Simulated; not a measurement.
**ZnH2O2 (model structure): what the settings do to the optical spectrum**

Settings are changed, step by step, from a base run on ZnH2O2 (model structure). The cell was made here by substitution or stacking, whether or not such a phase is known.

Main program and level: unnamed code; DFT, PBE, plane-wave PAW, default files, scalar-relativistic, independent-particle optical response without local fields.

## 1. The starting structure

The cell holds 5 atoms: 1 Zn, 2 O and 2 H. Its edges and angles: a = 3.310 Å, b = 3.310 Å, c = 31.651 Å, α = 90.0°, β = 90.0°, γ = 120.0°. All Cd replaced by Zn in a single layer of CdH2O2. Vacuum lies along c. The height across the vacuum is the one that the program set for its solve, not the one typed.

## 2. Relaxation

The structure was built or cut out here, so it is relaxed before any spectrum is computed.

This step: DFT, PBE, plane-wave PAW, default files, scalar-relativistic, relaxation.

File input.yaml:

```yaml
crystal:
  lattice:
    - [3.30958687, 0.0, 0.0]
    - [-1.65479343, 2.8661863, 0.0]
    - [0.0, 0.0, 20.16976015]
  atoms:
    - { symbol: Zn, position: [0.33333333, 0.66666667, 0.5] }
    - { symbol: O, position: [0.0, 0.0, 0.55214656] }
    - { symbol: O, position: [0.66666667, 0.33333333, 0.44785344] }
    - { symbol: H, position: [0.0, 0.0, 0.59731143] }
    - { symbol: H, position: [0.66666667, 0.33333333, 0.40268857] }
  periodic: [true, true, false]
kpoints:
  mp_grid: { grid: [9, 9, 1] }
scf:
  occupations: { method: fermi_dirac, width: 0.05 }
hamiltonian:
  xc: pbe
  pseudopotentials: { kind: paw }
output:
  forces: true
  stress: true
relax:
  f_tol: 0.02
  max_steps: 50
  cell: {}
```

Command:

```bash
dft run input.yaml --threads 4 --pin off --max-ram 8192MiB --backend cpu --events-out ev --progress --plain --runs-dir out
```

Numbers of over 12 decimals in the logs are rounded to 6 here.

Output:

```text
[...]
cell:  # Å, volume = 287.3663 Å³
    - [3.237866, -2.8241938029550845e-9, 0]
    - [-1.618933, 2.804074, 0]
    - [0, 0, 31.650993]
  atoms:
    - { symbol: Zn, position: [0.333333, 0.666667, 0.318628] }
    - { symbol: O, position: [2.3684757708398865e-17, 2.220446061658022e-17, 0.351098] }
    - { symbol: O, position: [0.666667, 0.333333, 0.286157] }
    - { symbol: H, position: [2.3684757708398862e-17, 2.220446061658022e-17, 0.381654] }
    - { symbol: H, position: [0.666667, 0.333333, 0.255602] }
[key lines of the parts left out:]
SCF converged after 5 iterations
Free energy (F): -4486.219435 eV
Fermi energy:    -2.753650 eV
P = ½ c Tr σ = -0.0201 N/m
```

Wall time 3.6 s (4 threads of AMD EPYC 9R45, shared host); peak memory 0.63 GiB; 12 s of CPU time.

With the open boundary the program solves in a cell lengthened to 31.7 Å along the normal; volumes below are of that cell.

The steps of the relaxation:

```
step  energy less that of the first step (eV)  largest force component (eV/Å)  volume (Å³)
   1                                   0.0000                          3.7974       300.24
   2                                  -0.2088                          0.7931       295.12
   3                                  -0.2301                          0.0733       290.01
   4                                  -0.2321                          0.0202       288.33
   5                                  -0.2323                          0.0055       288.17
  6*                                  -0.2244                          0.0040       288.17
   7                                  -0.2252                          0.0009       287.37
  8*                                  -0.2246                          0.0010       287.37
```

Relaxation steps marked * repeat the geometry before them on a plane-wave basis chosen anew for their cell, so energy and pressure can jump there.

Forces are held to the 12 operations that the run works with; a distortion that breaks them can't arise in this run.

```
cell as run  before  after  change
      a (Å)   3.310  3.238  -2.2 %
      b (Å)   3.310  3.238  -2.2 %
```

The atoms that moved most (Å, along periodic axes as changes of fractional coordinates times the final cell, across vacuum about the mean position):

```
atom     dx     dy      dz  length
  H4  0.000  0.000   0.032   0.032
  H5  0.000  0.000  -0.032   0.032
  O3  0.000  0.000   0.024   0.024
  O2  0.000  0.000  -0.024   0.024
```

Final coordinates:

```xyz
5
Lattice="3.2379 0.0000 0.0000 -1.6189 2.8041 0.0000 0.0000 0.0000 31.6510" Properties=species:S:1:pos:R:3
Zn    0.0000    1.8694   10.0849
O     0.0000    0.0000   11.1126
O     1.6189    0.9347    9.0572
H     0.0000    0.0000   12.0797
H     1.6189    0.9347    8.0900
```

The relaxation ends with a largest force component of 0.0010 eV/Å.

## 3. Spectrum

With the density converged, the vertical transitions are summed over the zone.

This step: DFT, PBE, plane-wave PAW, default files, scalar-relativistic, independent-particle optical response without local fields.

File input.yaml:

```yaml
crystal:
  lattice:
    - [3.2378661932, -2.8e-09, 0.0]
    - [-1.6189330942, 2.8040743788, 0.0]
    - [0.0, 0.0, 18.99]
  atoms:
    - { symbol: Zn, position: [0.3333333333, 0.6666666667, 0.5] }
    - { symbol: O, position: [0.0, 0.0, 0.5541188449] }
    - { symbol: O, position: [0.6666666667, 0.3333333333, 0.4458811551] }
    - { symbol: H, position: [0.0, 0.0, 0.6050465996] }
    - { symbol: H, position: [0.6666666667, 0.3333333333, 0.3949534004] }
kpoints:
  mp_grid: { grid: [9, 9, 1] }
scf:
  occupations: { method: fixed }
hamiltonian:
  xc: pbe
  pseudopotentials: { kind: paw }
output:
  optics:
    e_range: [0, 20]
    de: 0.05
    sigma: 0.05
    nscf_kmesh: { grid: [15, 15, 1] }
    bands: { spectra_wanted_up_to: 20 }
```

Output:

```text
[...]
Crystal: 5 atoms, lattice volume = 172.414 Å³
Basis set: ecut = 420 eV, 3447 PW (Γ)
Bands: 18, of which v1, the nominal top of the filled ones, is band 13 counted from 1 (12 counted from 0)
[...]
k-points: 12 of 81
[...]
SCF 1 converged in 9 iterations: F = -4486.219459 eV  dr2 = 7.30e-12
[...]
SCF converged after 9 iterations
Free energy (F): -4486.219459 eV
[...]
Fermi energy:    -2.035416 eV
[...]
(head of the table of spectra)
# eps_inf(xx yy zz) = 1.622093 1.622093 1.559165
# eps_inf_bands = all
# eps_inf_summed_bands(xx yy zz) = 1.588665 1.588665 1.530247
# eps_inf_completed(xx yy zz) = 1.622093 1.622093 1.559165
# k_sum = mesh_cells
# eps2_relative_error = 0.0005
# eps_inf_relative_error = 0.0045
# f_sum_n_eff(xx yy zz) = 10.665297 10.665297 12.047974 of n_electrons = 26.000000
# f_sum_n_eff_momentum_only(xx yy zz) = 9.946811 9.946811 11.188460
# n_bands = 68
# n_bands_set_by = photon_energy
# valid_up_to_ev = 25.935939
# evaluated_top_ev = 48.800000
# all_electron_strengths = true
# band_completion = completed
# lanczos_steps = 7
# wanted_up_to_ev = 20.000000
# change_inside_cells = 0.0004 (estimated)
```

Run time: 6.2 s. Hardware: 4 threads; peak memory 1.1 GiB; 23 s of CPU time.

Numbers from this step:

```
static polarisability along x                         : 0.9401 Å
onset (0.5 % absorbance, or the direct gap if higher) : 3.114 eV
strongest absorbance peak                             : 14.24 eV
peak absorbance                                       : 12.01 %
least direct gap on the mesh                          : 2.366 eV
bands summed                                          : 68
spectra valid up to                                   : 25.94 eV
program's estimate of the k-sum error in Im epsilon   : 0.05 %
electrons in the f-sum                                : 10.67
```

The absorbance of the free sheet, E ∥ x or y has structure finer than the step of the table below, so its rows give means over 0.5 eV, whole bins alone (the curve runs from 0 to 20 eV). Peaks (eV: height): 9.25: 6.52, 10.85: 6.45, 14.25: 12.0, 14.90: 11.3, 16.75: 6.47, 18.50: 5.46, 19.35: 5.39.

The absorbance of the free sheet, E ∥ x or y by photon energy; means over each step:

```
photon energy (eV)  absorbance of the free sheet, E ∥ x or y (%)
               2.0                                             0
               2.5                                        0.0812
               3.0                                         0.399
               3.5                                          1.91
               4.0                                          1.56
               4.5                                          1.19
               5.0                                          1.32
               5.5                                          1.48
               6.0                                          1.71
               6.5                                          2.50
               7.0                                          2.97
               7.5                                          3.10
               8.0                                          3.52
               8.5                                          5.03
               9.0                                          5.93
               9.5                                          5.95
              10.0                                          5.62
              10.5                                          5.16
              11.0                                          5.88
              11.5                                          5.33
              12.0                                          4.88
              12.5                                          6.09
              13.0                                          6.24
              13.5                                          7.26
              14.0                                          8.67
              14.5                                          8.86
              15.0                                          7.96
              15.5                                          6.21
              16.0                                          5.65
              16.5                                          5.80
              17.0                                          5.33
              17.5                                          4.19
              18.0                                          4.76
              18.5                                          4.99
              19.0                                          4.21
              19.5                                          4.51
```

## 4. Sum at the mesh points, 13×13×1

How good is the plain sum over mesh points?

Changes to input.yaml since step 3:

```diff
@@ -23,3 +23,4 @@
     sigma: 0.05
-    nscf_kmesh: { grid: [15, 15, 1] }
+    nscf_kmesh: { grid: [13, 13, 1] }
+    kdotp_interpolation: "off"
     bands: { spectra_wanted_up_to: 20 }
```

Output:

```text
[...]
Crystal: 5 atoms, lattice volume = 172.414 Å³
Basis set: ecut = 420 eV, 3447 PW (Γ)
Bands: 18, of which v1, the nominal top of the filled ones, is band 13 counted from 1 (12 counted from 0)
[...]
k-points: 12 of 81
[...]
SCF 1 converged in 9 iterations: F = -4486.219459 eV  dr2 = 7.30e-12
[...]
SCF converged after 9 iterations
Free energy (F): -4486.219459 eV
[...]
Fermi energy:    -2.035416 eV
[...]
(head of the table of spectra)
# eps_inf(xx yy zz) = 1.622023 1.622023 1.559120
# eps_inf_bands = all
# eps_inf_summed_bands(xx yy zz) = 1.588595 1.588595 1.530220
# eps_inf_completed(xx yy zz) = 1.622023 1.622023 1.559120
# k_sum = mesh_points (output.optics.kdotp_interpolation: off)
# eps_inf_relative_error = 0.0008
# f_sum_n_eff(xx yy zz) = 10.662694 10.662694 12.046239 of n_electrons = 26.000000
# f_sum_n_eff_momentum_only(xx yy zz) = 9.945642 9.945642 11.187358
# n_bands = 68
# n_bands_set_by = photon_energy
# valid_up_to_ev = 25.951981
# evaluated_top_ev = 48.350000
# all_electron_strengths = true
# band_completion = completed
# lanczos_steps = 8
# wanted_up_to_ev = 20.000000
```

The job ended after 2.8 s (4 threads; peak memory 0.56 GiB; 9.7 s of CPU time).

This step gave:

| Item | Value |
| --- | --- |
| static polarisability along x | 0.9400 Å |
| spectra valid up to | 25.95 eV |
| electrons in the f-sum | 10.66 |

The sum runs over mesh points 0.17 Å⁻¹ apart with no interpolation, so peaks are partly noise of the mesh and static values carry its error.

The absorbance of the free sheet has structure finer than the step of the table below, so its rows give means over 0.5 eV, whole bins alone (the curve runs from 0 to 20 eV). Peaks (eV: height): base run 9.25: 6.52, 10.85: 6.45, 14.25: 12.0, 14.90: 11.3, 16.75: 6.47, 18.50: 5.46, 19.35: 5.39; sum at the mesh points, 13×13×1 12.55: 8.63, 13.10: 9.38, 13.70: 8.69, 14.25: 12.7, 14.60: 9.35, 14.95: 9.81, 15.30: 9.19.

The runs together. Absorbance of the free sheet against photon energy; means over each step:

```
photon energy (eV)  base run (%)  sum at the mesh points, 13×13×1 (%)
               2.0             0                                    0
               2.5        0.0812                                0.105
               3.0         0.399                                0.419
               3.5          1.91                                 1.93
               4.0          1.56                                 1.56
               4.5          1.19                                 1.04
               5.0          1.32                                 1.43
               5.5          1.48                                 1.37
               6.0          1.71                                 1.80
               6.5          2.50                                 2.54
               7.0          2.97                                 2.71
               7.5          3.10                                 3.58
               8.0          3.52                                 3.10
               8.5          5.03                                 5.02
               9.0          5.93                                 5.66
               9.5          5.95                                 6.32
              10.0          5.62                                 5.46
              10.5          5.16                                 5.66
              11.0          5.88                                 5.20
              11.5          5.33                                 5.61
              12.0          4.88                                 4.71
              12.5          6.09                                 5.59
              13.0          6.24                                 6.83
              13.5          7.26                                 7.13
              14.0          8.67                                 8.48
              14.5          8.86                                 9.02
              15.0          7.96                                 7.68
              15.5          6.21                                 6.37
              16.0          5.65                                 5.56
              16.5          5.80                                 5.91
              17.0          5.33                                 5.16
              17.5          4.19                                 4.17
              18.0          4.76                                 5.06
              18.5          4.99                                 4.76
              19.0          4.21                                 3.79
              19.5          4.51                                 4.96
```

The static polarisability stays at 0.940 Å and the least direct gap stays at 2.37 eV, in 44 % of the base run's time.

## 5. A changed input

In this try the input is made faulty on purpose, to show what that does.

Changes to input.yaml since step 4:

```diff
@@ -15,2 +15,3 @@
   occupations: { method: fixed }
+  max_iter: 60
 hamiltonian:
@@ -23,4 +24,4 @@
     sigma: 0.05
-    nscf_kmesh: { grid: [13, 13, 1] }
+    nscf_kmesh: { grid: [1, 1, 1] }
+    bands: { spectra_wanted_up_to: 20 }
     kdotp_interpolation: "off"
-    bands: { spectra_wanted_up_to: 20 }
```

Output:

```text
[...]
Crystal: 5 atoms, lattice volume = 172.414 Å³
Basis set: ecut = 420 eV, 3447 PW (Γ)
Bands: 18, of which v1, the nominal top of the filled ones, is band 13 counted from 1 (12 counted from 0)
Symmetry: 12 space group operations
[...]
k-points: 12 of 81
[...]
SCF iter   1: F=—  HF=-4486.220779 eV  |F-HF|=—  |Δ(HF+E_count)|=         —  Δρ=1.63e-3  dr2=5.91e-3  ethr=1.77e-3  ⟨swp⟩=4.4  Hψ=940  notcnv=0  defer=35
[...]
SCF iter   9: F=-4486.219459 eV  HF=-4486.219459 eV  |F-HF|=3.64e-12  |Δ(HF+E_count)|=  1.56e-10  Δρ=9.28e-8  dr2=7.30e-12  ethr=1.00e-12  ⟨swp⟩=9.6  Hψ=1264  notcnv=0
SCF 1 converged in 9 iterations: F = -4486.219459 eV  dr2 = 7.30e-12
[...]
NSCF: frozen V_eff on 1 k-points
WARN: output.optics: on 2 of the rows wanted, those up to 20.000 eV, the energy-loss function is not bounded in the bands left out, and is left empty along some axis. In full: what the bands over the 68 summed would add to eps1, eps2 and the energy-loss function is held between a lower and an upper bound (20 Lanczos steps). eps1, eps2 and their loss function (loss_summed_bands) are given on every row as the summed ba [...]
SCF converged after 9 iterations
Free energy (F): -4486.219459 eV
[...]
Internal energy: -4486.219459 eV  (E = F + TS)
E sigma→0 (E₀):  -4486.219459 eV
Fermi energy:    -2.035416 eV
[...]
--- Band table (eV; the first three rows and the last of 12) ---
  k-point 0: bands = [... 9 lower, -3.0012, -3.0012, -2.0354, -2.0354, 0.3308, 1.0949, 2.0336, 2.9793, ... 1 higher]
  k-point 1: bands = [... 9 lower, -3.4242, -3.0928, -2.3332, -2.0529, 0.7340, 1.3309, 2.2960, 3.2276, ... 1 higher]
  k-point 2: bands = [... 9 lower, -4.1676, -3.3678, -3.0075, -2.0683, 1.6293, 1.9791, 3.0480, 3.9228, ... 1 higher]
  k-point 11: bands = [... 9 lower, -5.3054, -4.1674, -3.1777, -3.1777, 5.7721, 5.7721, 6.1403, 7.0000, ... 1 higher]
```

The job ended after 1.3 s (4 threads; peak memory 0.47 GiB).

The run finished. A setting was moved off its sound value on purpose, so it serves as a test and not as the result.

The fault put into the input: one k-point with the interpolation off (output.optics.kdotp_interpolation = "off" and output.optics.nscf_kmesh.grid = [1, 1, 1]).

The base run's input doesn't have this fault.

The static polarisability goes from 0.940 to 4.52 Å and the least direct gap stays at 2.37 eV, in 20 % of the base run's time.

The runs together. Absorbance of the free sheet against photon energy; read off at these points:

```
photon energy (eV)  sound run (%)  this run (%)
               2.0              0             0
               3.0          0.265        0.0593
               4.0           1.55             0
               5.0           1.18          37.4
               6.0           1.40          2.87
               6.8           2.16          15.0
               7.0           3.28         0.285
               8.0           3.63          25.3
               9.0           5.82             0
               9.2           6.50             -
              10.0           5.54             -
              11.0           5.99             -
              12.0           4.93             -
              12.5           6.97             -
              13.0           6.03             -
              14.0           7.62             -
              14.2           11.7             -
              15.0           7.61             -
              16.0           5.34             -
              16.8           6.34             -
              17.0           5.56             -
              18.0           4.74             -
              19.0           4.07             -
              20.0           3.75             -
```

(Part 1 of 2 ends here.)

[Logs are printed without paths, hosts, clocks, repeated set-up lines and the standing remarks that a program may print on its own settings, such as how far it seeks lower states.]

[Hosts, paths, dates, database ids (printed as entryN), source tags and the programs' standing remarks are cut or masked in the printed files.]
